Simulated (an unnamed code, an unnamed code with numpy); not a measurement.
# Band extrema and thermoelectric coefficients of Ge, part 2 of 2

How do electrons and holes move in Ge? Find the band edges, their curvature and the transport coefficients against doping.

unnamed code; DFT r2SCAN, scalar-relativistic, plane waves, PAW; PAW set soft_1.

So far, gap on the ground-state mesh (eV): step 2 (a first look on a coarse mesh) 0.443; step 3 (relaxing cell and atoms, k-mesh 10×10×10, smearing width 0.02 eV) 0.365. The relaxed cell has a = 5.673 Å (conventional setting).

## (6) Search between mesh points

An extremum need not lie on a mesh point. Small steps around each candidate give slope and curvature, and a Newton step moves towards the true extremum.

Input file input.yaml:

```yaml
crystal:
  lattice:
    - [0.0, 2.8364011076, 2.8364011076]
    - [2.8364011076, 0.0, 2.8364011076]
    - [2.8364011076, 2.8364011076, 0.0]
  atoms:
    - { symbol: Ge, position: [0.0, 0.0, 0.0] }
    - { symbol: Ge, position: [0.25, 0.25, 0.25] }
kpoints:
  mp_grid: { grid: [10, 10, 10] }
hamiltonian:
  xc: r2scan
  pseudopotentials: { kind: paw, paw: { folder: soft_1 } }
scf:
  occupations: { method: gaussian, width: 0.01 }
  n_extra_bands: 8
output:
  eigenvalues: true
  eigenstates:
    kpoints:
      - [0.0, 0.388888889, 0.388888889]
      - [0.0, 0.41294515, 0.41294515]
      - [0.024056261, 0.388888889, 0.41294515]
      - [0.024056261, 0.41294515, 0.388888889]
      - [0.017010345, 0.405899234, 0.42290958]
      - [-0.017010345, 0.405899234, 0.388888889]
      - [0.017010345, 0.42290958, 0.405899234]
      - [-0.017010345, 0.388888889, 0.405899234]
      - [0.034020691, 0.405899234, 0.405899234]
      - [0.0, 0.371878543, 0.405899234]
      - [0.0, 0.364832628, 0.364832628]
      - [-0.024056261, 0.388888889, 0.364832628]
      - [-0.024056261, 0.364832628, 0.388888889]
      - [-0.017010345, 0.371878543, 0.354868198]
      - [0.017010345, 0.371878543, 0.388888889]
      - [-0.017010345, 0.354868198, 0.371878543]
      - [0.017010345, 0.388888889, 0.371878543]
      - [-0.034020691, 0.371878543, 0.371878543]
      - [0.0, 0.405899234, 0.371878543]
checkpoint:
  read: start.run
  write: ck
  compress: false
  write_wavefunctions: false
  write_every: 100000
```

Launch:

```console
dft run input.yaml --threads 4 --pin off --max-ram 16384MiB --backend cpu --events-out ev --progress --plain --runs-dir out
```

Numbers of over 12 decimals in the logs are rounded to 6 here.

The log of the run:

```text
[...]
Crystal: 2 atoms, lattice volume = 45.639 Å³
Basis set: ecut = 500 eV, 1139 PW (Γ), exchange–correlation on 120×120×120 points (64 copies of the dense FFT grid, shifted against one another)
Bands: 22, of which v1, the nominal top of the filled ones, is band 14 counted from 1 (13 counted from 0)
Symmetry: 48 space group operations
[...]
k-points: 47 of 1000
[...]
SCF iter   2: F=-8605.828685 eV  HF=-8605.828685 eV  |F-HF|=7.82e-11  |Δ(HF+E_count)|=   3.21e-8  Δρ=2.64e-7  dr2=1.66e-11  dr2_τ=8.88e-13  ethr=1.00e-12  ⟨swp⟩=4.4  Hψ=3437  notcnv=0
SCF 1 converged in 2 iterations: F = -8605.828685 eV  dr2 = 1.66e-11
[...]
SCF converged after 2 iterations
Free energy (F): -8605.828685 eV
[...]
Internal energy: -8605.828685 eV  (E = F + TS)
E sigma→0 (E₀):  -8605.828685 eV
Fermi energy:    8.422852 eV
[...]
--- Band table (eV; the first three rows and the last of 47) ---
  k-point 0: bands = [... 10 lower, -4.9929, 8.2404, 8.2404, 8.2404, 8.6050, 10.9649, 10.9649, 10.9649, ... 4 higher]
  k-point 1: bands = [... 10 lower, -4.8657, 6.4166, 8.0017, 8.0017, 9.5160, 11.2856, 11.2856, 11.6254, ... 4 higher]
  k-point 2: bands = [... 10 lower, -4.4914, 4.3804, 7.5413, 7.5413, 9.3473, 11.8781, 11.8781, 13.3541, ... 4 higher]
  k-point 46: bands = [... 10 lower, -0.8471, -0.8471, 4.2922, 4.2922, 11.9252, 11.9252, 14.3762, 14.3762, ... 4 higher]
```

Elapsed: 1.2 s, on 4 threads of Arm Neoverse V2, shared host; peak memory 0.42 GiB; 4 s of CPU time.

## (7) Locating the extrema

input.yaml, the sections that differ from step 6:

```yaml
output:
  eigenvalues: true
  eigenstates:
    kpoints:
      - [0.0, 0.401413006, 0.401413006]
      - [0.0, 0.40943176, 0.40943176]
      - [0.008018754, 0.401413006, 0.40943176]
      - [0.008018754, 0.40943176, 0.401413006]
      - [0.005670115, 0.407083121, 0.412753236]
      - [-0.005670115, 0.407083121, 0.401413006]
      - [0.005670115, 0.412753236, 0.407083121]
      - [-0.005670115, 0.401413006, 0.407083121]
      - [0.01134023, 0.407083121, 0.407083121]
      - [0.0, 0.395742891, 0.407083121]
      - [0.0, 0.393394252, 0.393394252]
      - [-0.008018754, 0.401413006, 0.393394252]
      - [-0.008018754, 0.393394252, 0.401413006]
      - [-0.005670115, 0.395742891, 0.390072776]
      - [0.005670115, 0.395742891, 0.401413006]
      - [-0.005670115, 0.390072776, 0.395742891]
      - [0.005670115, 0.401413006, 0.395742891]
      - [-0.01134023, 0.395742891, 0.395742891]
      - [0.0, 0.407083121, 0.395742891]
# crystal, kpoints, hamiltonian, scf, checkpoint: as in step 6
```

The log of the run:

```text
[...]
Crystal: 2 atoms, lattice volume = 45.639 Å³
Basis set: ecut = 500 eV, 1139 PW (Γ), exchange–correlation on 120×120×120 points (64 copies of the dense FFT grid, shifted against one another)
Bands: 22, of which v1, the nominal top of the filled ones, is band 14 counted from 1 (13 counted from 0)
Symmetry: 48 space group operations
[...]
k-points: 47 of 1000
[...]
--- Band table (eV; the first three rows and the last of 47) ---
  k-point 0: bands = [... 10 lower, -4.9929, 8.2404, 8.2404, 8.2404, 8.6050, 10.9649, 10.9649, 10.9649, ... 4 higher]
  k-point 1: bands = [... 10 lower, -4.8657, 6.4166, 8.0017, 8.0017, 9.5160, 11.2856, 11.2856, 11.6254, ... 4 higher]
  k-point 2: bands = [... 10 lower, -4.4914, 4.3804, 7.5413, 7.5413, 9.3473, 11.8781, 11.8781, 13.3541, ... 4 higher]
  k-point 46: bands = [... 10 lower, -0.8471, -0.8471, 4.2922, 4.2922, 11.9252, 11.9252, 14.3762, 14.3762, ... 4 higher]
[key lines of the parts left out:]
SCF converged after 2 iterations
Free energy (F): -8605.828685 eV
Fermi energy:    8.422852 eV
```

The job ended after 1.2 s (4 threads; peak memory 0.42 GiB; 3.9 s of CPU time).

## (8) Curvature at the band edges

Central differences along 13 directions give the curvature at each extremum. Two step lengths are used, which the caption names.

input.yaml, the sections that differ from step 7:

```yaml
output:
  eigenvalues: true
  eigenstates:
    kpoints:
      - [0.0, 0.0, 0.0]
      - [0.0, 0.003611418, 0.003611418]
      - [0.003611418, 0.0, 0.003611418]
      - [0.003611418, 0.003611418, 0.0]
      - [0.002553658, 0.002553658, 0.005107316]
      - [-0.002553658, 0.002553658, 0.0]
      - [0.002553658, 0.005107316, 0.002553658]
      - [-0.002553658, 0.0, 0.002553658]
      [... 204 more points cut here ...]
# crystal, kpoints, hamiltonian, scf, checkpoint: as in step 7
```

The log of the run:

```text
[...]
Crystal: 2 atoms, lattice volume = 45.639 Å³
Basis set: ecut = 500 eV, 1139 PW (Γ), exchange–correlation on 120×120×120 points (64 copies of the dense FFT grid, shifted against one another)
Bands: 22, of which v1, the nominal top of the filled ones, is band 14 counted from 1 (13 counted from 0)
Symmetry: 48 space group operations
[...]
k-points: 47 of 1000
[...]
SCF iter   2: F=-8605.828685 eV  HF=-8605.828685 eV  |F-HF|=7.82e-11  |Δ(HF+E_count)|=   3.21e-8  Δρ=2.64e-7  dr2=1.66e-11  dr2_τ=8.88e-13  ethr=1.00e-12  ⟨swp⟩=4.4  Hψ=3437  notcnv=0
SCF 1 converged in 2 iterations: F = -8605.828685 eV  dr2 = 1.66e-11
[...]
SCF converged after 2 iterations
Free energy (F): -8605.828685 eV
[...]
Internal energy: -8605.828685 eV  (E = F + TS)
E sigma→0 (E₀):  -8605.828685 eV
Fermi energy:    8.422852 eV
[...]
--- Band table (eV; the first three rows and the last of 47) ---
  k-point 0: bands = [... 10 lower, -4.9929, 8.2404, 8.2404, 8.2404, 8.6050, 10.9649, 10.9649, 10.9649, ... 4 higher]
  k-point 1: bands = [... 10 lower, -4.8657, 6.4166, 8.0017, 8.0017, 9.5160, 11.2856, 11.2856, 11.6254, ... 4 higher]
  k-point 2: bands = [... 10 lower, -4.4914, 4.3804, 7.5413, 7.5413, 9.3473, 11.8781, 11.8781, 13.3541, ... 4 higher]
  k-point 46: bands = [... 10 lower, -0.8471, -0.8471, 4.2922, 4.2922, 11.9252, 11.9252, 14.3762, 14.3762, ... 4 higher]
```

Run time: 2.9 s. Hardware: 4 threads; peak memory 0.45 GiB; 11 s of CPU time.

Numbers from this step:

* gap: 0.3647 eV
* least direct gap at the extrema: 0.3647 eV

Principal masses from central differences at 0.008 and 0.03 1/Å; none where several bands meet, where no mass tensor could be fitted or where the gap at the point is too small for a parabola. Band extrema:

| band | point | k1 | k2 | k3 | valleys in the zone | degeneracy | E - E_VBM (eV) | direct gap there (eV) | m1 (m_e) | m2 (m_e) | m3 (m_e) | DOS mass of one valley (m_e) | conductivity mass (m_e) | non-parabolicity (1/eV) |
| --- | --- | --- | --- | --- | --- | --- | --- | --- | --- | --- | --- | --- | --- | --- |
| conduction | Γ | 0 | 0 | 0 | 1 | 1 | 0.3647 | 0.3647 | 0.0174 | 0.0174 | 0.0174 | 0.0174 | 0.0174 | 2.7 |
| conduction | L | 0 | 0 | -0.5 | 4 | 1 | 0.4391 | 1.908 | 0.0793 | 0.0793 | 1.66 | 0.218 | 0.116 | 0.5 |
| conduction | Γ-X 0.80 | 0 | 0.4017 | 0.4017 | 6 | 1 | 0.7909 | 3.812 | 0.185 | 0.185 | 0.907 | 0.314 | 0.252 | - |
| valence | Γ | 0 | 0 | 0 | 1 | 3 | 0 | 0.3647 | - | - | - | - | - | - |

Cartesian directions of the cell. Directional masses, by row:

| band | point | branch from the edge | offset from the edge (eV) | m along 100 (m_e) | m along 010 (m_e) | m along 001 (m_e) | m along 110 (m_e) | m along 101 (m_e) | m along 011 (m_e) | m along 111 (m_e) |
| --- | --- | --- | --- | --- | --- | --- | --- | --- | --- | --- |
| conduction | Γ | 1 | 0 | 0.0174 | 0.0174 | 0.0174 | 0.0174 | 0.0174 | 0.0174 | 0.0174 |
| conduction | L | 1 | 0 | 0.116 | 0.116 | 0.116 | 0.217 | 0.0793 | 0.0793 | 0.0886 |
| conduction | Γ-X 0.80 | 1 | 0 | 0.908 | 0.185 | 0.185 | 0.307 | 0.307 | 0.185 | 0.252 |
| valence | Γ | 1 | 0 | 0.212 | 0.212 | 0.212 | 1.55 | 1.55 | 1.55 | 0.488 |
| valence | Γ | 2 | 0 | 0.212 | 0.212 | 0.212 | 0.212 | 0.212 | 0.212 | 0.488 |
| valence | Γ | 3 | 0 | 0.0172 | 0.0172 | 0.0172 | 0.0162 | 0.0162 | 0.0162 | 0.0158 |

Band alignment, in eV, zero at the valence-band maximum:

|  | energy (eV) |
| --- | --- |
| conduction Γ | 0.36 |
| conduction L | 0.44 |
| conduction Γ-X 0.80 | 0.79 |
| valence Γ | 0.00 |
| valence Γ | 0.00 |
| valence Γ | 0.00 |

The refined gap is 0.365 eV, within a few meV of the value on the ground-state mesh. The valence top is threefold here, which spin–orbit coupling would split.

## (9) Transport from the interpolated bands

The bands are interpolated by star functions and summed on a fine mesh. With rigid bands and one relaxation time τ, the Seebeck coefficient is free of τ and the conductivities scale with it.

This step: DFT r2SCAN, scalar-relativistic, plane waves, PAW; PAW set soft_1 (unnamed code with numpy post-processing).

Numbers from this step:

| Quantity | Value |
| --- | --- |
| hole density-of-states mass at 300 K | 0.689 m_e, all valleys |
| electron density-of-states mass at 300 K | 0.0967 m_e, all valleys; rough where light |
| gap used | 0.3647 eV |

Rigid bands, constant relaxation time; rows that the mesh does not resolve are left out; x, y and z agree. Transport, by row, the first 40 of 42 rows:

| T (K) | doping (cm^-3, + holes) | mu - E_VBM (eV) | S x (uV/K) | sigma/tau x (1/(Ω m s)) | kappa_e/tau x (W/(m K s)) | S² sigma/tau x (W/(m K² s)) | R_H, B along z (cm³/C) | Lorenz number (1e-8 V²/K²) | conductivity mass (m_e) | minority/majority carriers | mean S with tau ~ 1/DOS (uV/K) |
| --- | --- | --- | --- | --- | --- | --- | --- | --- | --- | --- | --- |
| 300 | -1.00e21 | 0.9081 | -30.9 | 1.52e20 | 1.13e15 | 1.45e11 | -0.00554 | 2.49 | 0.186 | 8.00e-18 | 2.7 |
| 300 | -3.00e20 | 0.7024 | -37 | 5.98e19 | 4.33e14 | 8.17e10 | -0.0183 | 2.41 | 0.141 | 7.60e-14 | -14.1 |
| 300 | 1.00e17 | 0.1283 | 664.7 | 1.01e16 | 9.91e10 | 4.47e9 | 88.9 | 3.26 | 0.279 | 8.10e-4 | 515.1 |
| 300 | 1.00e18 | 0.0682 | 471.9 | 1.01e17 | 7.22e11 | 2.25e10 | 9.01 | 2.38 | 0.279 | 7.90e-6 | 396.1 |
| 300 | 3.00e18 | 0.0384 | 378.7 | 3.06e17 | 2.18e12 | 4.38e10 | 2.99 | 2.38 | 0.277 | 8.30e-7 | 303.1 |
| 300 | 1.00e19 | 0.0028 | 280.3 | 1.04e18 | 7.43e12 | 8.18e10 | 0.875 | 2.38 | 0.271 | 6.30e-8 | 203.4 |
| 300 | 3.00e19 | -0.0368 | 201.1 | 3.25e18 | 2.26e13 | 1.31e11 | 0.268 | 2.31 | 0.26 | 4.50e-9 | 125.9 |
| 300 | 1.00e20 | -0.0965 | 124 | 1.18e19 | 7.07e13 | 1.81e11 | 0.0693 | 2 | 0.239 | 1.40e-10 | 87.4 |
| 300 | 3.00e20 | -0.1929 | 55.6 | 3.61e19 | 2.39e14 | 1.11e11 | 0.0193 | 2.21 | 0.234 | 1.10e-12 | 40.2 |
| 300 | 1.00e21 | -0.412 | 23.5 | 1.01e20 | 7.36e14 | 5.55e10 | 0.00546 | 2.43 | 0.28 | 6.80e-17 | 8.4 |
| 600 | -1.00e21 | 0.8938 | -59.4 | 1.50e20 | 2.21e15 | 5.28e11 | -0.00552 | 2.46 | 0.188 | 1.40e-9 | 8.8 |
| 600 | -3.00e20 | 0.6878 | -81.9 | 5.79e19 | 8.22e14 | 3.88e11 | -0.0185 | 2.37 | 0.146 | 2.60e-7 | -27.7 |
| 600 | -1.00e20 | 0.5494 | -135.6 | 2.16e19 | 2.73e14 | 3.97e11 | -0.0575 | 2.11 | 0.13 | 1.10e-5 | -82.8 |
| 600 | -3.00e19 | 0.4518 | -217.8 | 6.93e18 | 8.36e13 | 3.29e11 | -0.202 | 2.01 | 0.122 | 2.50e-4 | -105.8 |
| 600 | -1.00e19 | 0.384 | -300.5 | 2.40e18 | 3.15e13 | 2.17e11 | -0.633 | 2.18 | 0.118 | 0.0027 | -132.5 |
| 600 | -3.00e18 | 0.3191 | -380.6 | 7.68e17 | 1.82e13 | 1.11e11 | -2.05 | 3.95 | - | 0.031 | -202.8 |
| 600 | -1.00e18 | 0.2708 | -377.3 | 3.34e17 | 2.47e13 | 4.76e10 | -4.29 | 12.3 | - | 0.2 | -263.7 |
| 600 | -1.00e17 | 0.2332 | -213.5 | 2.07e17 | 3.61e13 | 9.42e9 | -4.7 | 29.1 | - | 0.83 | -285.2 |
| 600 | 1.00e17 | 0.2238 | -138.8 | 1.93e17 | 3.83e13 | 3.72e9 | -4.05 | 33 | - | 0.84 | -280.3 |
| 600 | 1.00e18 | 0.1863 | 200.6 | 2.01e17 | 3.69e13 | 8.10e9 | 0.304 | 30.5 | - | 0.2 | -176.2 |
| 600 | 3.00e18 | 0.1386 | 399 | 3.74e17 | 2.26e13 | 5.95e10 | 1.72 | 10.1 | - | 0.032 | 126.4 |
| 600 | 1.00e19 | 0.0755 | 367 | 1.14e18 | 1.84e13 | 1.54e11 | 0.685 | 2.69 | 0.247 | 0.0029 | 273 |
| 600 | 3.00e19 | 0.0123 | 281.6 | 3.44e18 | 3.92e13 | 2.73e11 | 0.228 | 1.9 | 0.246 | 2.80e-4 | 219.9 |
| 600 | 1.00e20 | -0.0708 | 184.5 | 1.17e19 | 1.27e14 | 3.98e11 | 0.0644 | 1.82 | 0.241 | 1.70e-5 | 142.2 |
| 600 | 3.00e20 | -0.1825 | 102.6 | 3.48e19 | 4.16e14 | 3.66e11 | 0.0196 | 1.99 | 0.243 | 6.60e-7 | 73.4 |
| 600 | 1.00e21 | -0.405 | 49.6 | 1.00e20 | 1.41e15 | 2.46e11 | 0.00534 | 2.35 | 0.282 | 2.70e-9 | 21.3 |
| 900 | -1.00e21 | 0.8709 | -88 | 1.45e20 | 3.19e15 | 1.12e12 | -0.00556 | 2.45 | 0.195 | 1.20e-6 | 1.2 |
| 900 | -3.00e20 | 0.66 | -125.1 | 5.47e19 | 1.17e15 | 8.55e11 | -0.0188 | 2.37 | 0.155 | 6.20e-5 | -48.5 |
| 900 | -1.00e20 | 0.5142 | -187.3 | 2.03e19 | 4.07e14 | 7.11e11 | -0.0578 | 2.23 | 0.139 | 0.0012 | -114.4 |
| 900 | -3.00e19 | 0.396 | -266.9 | 6.56e18 | 1.73e14 | 4.67e11 | -0.191 | 2.93 | 0.131 | 0.018 | -174.3 |
| 900 | -1.00e19 | 0.3133 | -291.1 | 2.70e18 | 1.83e14 | 2.29e11 | -0.438 | 7.53 | - | 0.14 | -211.4 |
| 900 | -3.00e18 | 0.2616 | -212.6 | 1.69e18 | 2.48e14 | 7.66e10 | -0.534 | 16.3 | - | 0.51 | -210.1 |
| 900 | -1.00e18 | 0.244 | -154.6 | 1.52e18 | 2.71e14 | 3.63e10 | -0.484 | 19.8 | - | 0.8 | -195.5 |
| 900 | -1.00e17 | 0.2359 | -122.5 | 1.46e18 | 2.79e14 | 2.20e10 | -0.441 | 21.2 | - | 0.98 | -185.2 |
| 900 | 1.00e17 | 0.2341 | -115 | 1.46e18 | 2.81e14 | 1.92e10 | -0.43 | 21.4 | - | 0.98 | -182.6 |
| 900 | 1.00e18 | 0.2261 | -79.7 | 1.42e18 | 2.87e14 | 9.01e9 | -0.372 | 22.5 | - | 0.8 | -170 |
| 900 | 3.00e18 | 0.2086 | 2.2 | 1.39e18 | 2.92e14 | 7020000 | -0.218 | 23.4 | - | 0.51 | -136.4 |
| 900 | 1.00e19 | 0.1577 | 209.1 | 1.68e18 | 2.47e14 | 7.36e10 | 0.168 | 16.3 | - | 0.14 | 8.9 |
| 900 | 3.00e19 | 0.078 | 292 | 3.61e18 | 1.55e14 | 3.08e11 | 0.18 | 4.76 | 0.239 | 0.019 | 189.4 |
| 900 | 1.00e20 | -0.0308 | 223.8 | 1.14e19 | 2.08e14 | 5.73e11 | 0.0608 | 2.02 | 0.247 | 0.0015 | 173.1 |

Mean of the diagonal. The Seebeck coefficient by p-type doping:

| p-type doping (cm^-3) | 300 K (μV/K) | 600 K (μV/K) | 900 K (μV/K) |
| --- | --- | --- | --- |
| 1.0e17 | 665 | -139 | -115 |
| 1.0e18 | 472 | 201 | -79.7 |
| 3.0e18 | 379 | 399 | 2.2 |
| 1.0e19 | 280 | 367 | 209 |
| 3.0e19 | 201 | 282 | 292 |
| 1.0e20 | 124 | 184 | 224 |
| 3.0e20 | 55.6 | 103 | 141 |
| 1.0e21 | 23.5 | 49.6 | 74.1 |

Density of states against energy, zero at the valence-band maximum; read off at these points:

| energy (eV) | density of states (states/eV/cell) |
| --- | --- |
| -1.50 | 1.1 |
| -1.40 | 0.782 |
| -1.30 | 0.655 |
| -1.20 | 0.572 |
| -1.10 | 0.54 |
| -1.00 | 0.471 |
| -0.90 | 0.402 |
| -0.80 | 0.317 |
| -0.70 | 0.283 |
| -0.60 | 0.268 |
| -0.50 | 0.219 |
| -0.40 | 0.207 |
| -0.30 | 0.111 |
| -0.20 | 0.116 |
| -0.10 | 0.102 |
| 0.00 | 0.008 |
| 0.10 | 0 |
| 0.20 | 0 |
| 0.30 | 0 |
| 0.40 | 0.001 |
| 0.50 | 0.039 |
| 0.60 | 0.0860 |
| 0.70 | 0.0960 |
| 0.80 | 0.116 |
| 0.90 | 0.278 |
| 1.00 | 0.344 |
| 1.10 | 0.482 |
| 1.20 | 0.592 |
| 1.30 | 0.795 |
| 1.40 | 0.792 |
| 1.50 | 1.01 |
| 1.56 | 1.10 |
| 1.60 | 1.08 |
| 1.70 | 1.19 |
| 1.80 | 1.27 |

The hot, lightly doped rows show conduction by both carriers. Its onset is set by the gap, which a semilocal level does not get right.

Settings: bands on 18×18×18 points, 1247 star functions (5 a point), sums on 108×108×108; no shift of the gap.

The thermal density-of-states mass of electrons, 0.097 mₑ, differs from 0.017 mₑ from the curvature and the valley count: further valleys within a few kT add their states.

## (10) Results

```json
{
  "gap": "0.365 eV, direct",
  "valence-band maximum": "Γ",
  "conduction-band minimum": "Γ",
  "electron masses (mₑ)": "0.0174, 0.0174, 0.0174",
  "hole masses along [100], from the top branch down (mₑ)": "0.212, 0.212, 0.0172",
  "hole masses along [111], from the top branch down (mₑ)": "0.488, 0.488, 0.0158",
  "Seebeck coefficient at 300 K, p-type 1e19 cm⁻³ (x, y, z)": "280, 280, 280 µV/K"
}
```

Ge has a direct gap of 0.36 eV at this level, from Γ to Γ, with conductivity masses of 0.017 mₑ (from the curvature) for electrons and 0.28 mₑ (thermal average) for holes. The conduction valley is nearly isotropic. It turns non-parabolic quickly (2.7 per eV), so the mass rises with filling. A second conduction valley lies only 0.074 eV higher and fills at high doping or temperature. The valence top is 3-fold degenerate, so holes have several branches whose masses depend on direction. Spin–orbit coupling, left out here, would split a branch off, which lowers the hole density of states and the p-type Seebeck coefficient. At low doping and high temperature, carriers excited across this gap cut the Seebeck coefficient and raise the Lorenz number. In a two-band k·p picture mₑ/m* = 1 + E_P/E_g, which gives a Kane energy of 21 eV: the mass scales with the gap, so a level that opens the gap makes the electrons heavier. Between 1e17 and 1e18 cm⁻³ the Seebeck coefficient of holes falls by 193 µV/K, the (k/e) ln 10 = 198 µV/K a decade of a non-degenerate gas. At 300 K and 1e18 cm⁻³ the holes give a Lorenz number of 2.38e-8 V²/K², against 1.86e-8 for one parabolic band: non-parabolic or further bands raise it, and so does an edge that the interpolation resolves poorly, so the value is rough. Semilocal functionals usually give gaps that are too small, and light masses that are too light along with them. Spin–orbit coupling is left out, which can shift and split bands of the heavier elements. The PAW files were made for PBE, whichever functional acts on the valence electrons.

Computed beside measured:

```
                  quantity  measured           r2SCAN
band gap (direct gap) (eV)     0.807  0.36 (-0.44 eV)
```

Measured values from arxiv:2109.02782 (2021).

Verdict: The band gap is off by -0.44 eV: a clear miss. Local and semilocal functionals usually give gaps below the measured ones. An optical gap can lie under the band gap by the exciton's binding. Zero-point and thermal motion shift the measured gap.

[Launcher and loader lines and one remark on files are left out of these logs.]

[Logs are printed without paths, hosts, clocks, repeated set-up lines and the standing remarks that a program may print on its own settings, such as how far it seeks lower states.]

[Hosts, paths, dates, database ids (printed as entryN), source tags and the programs' standing remarks are cut or masked in the printed files.]
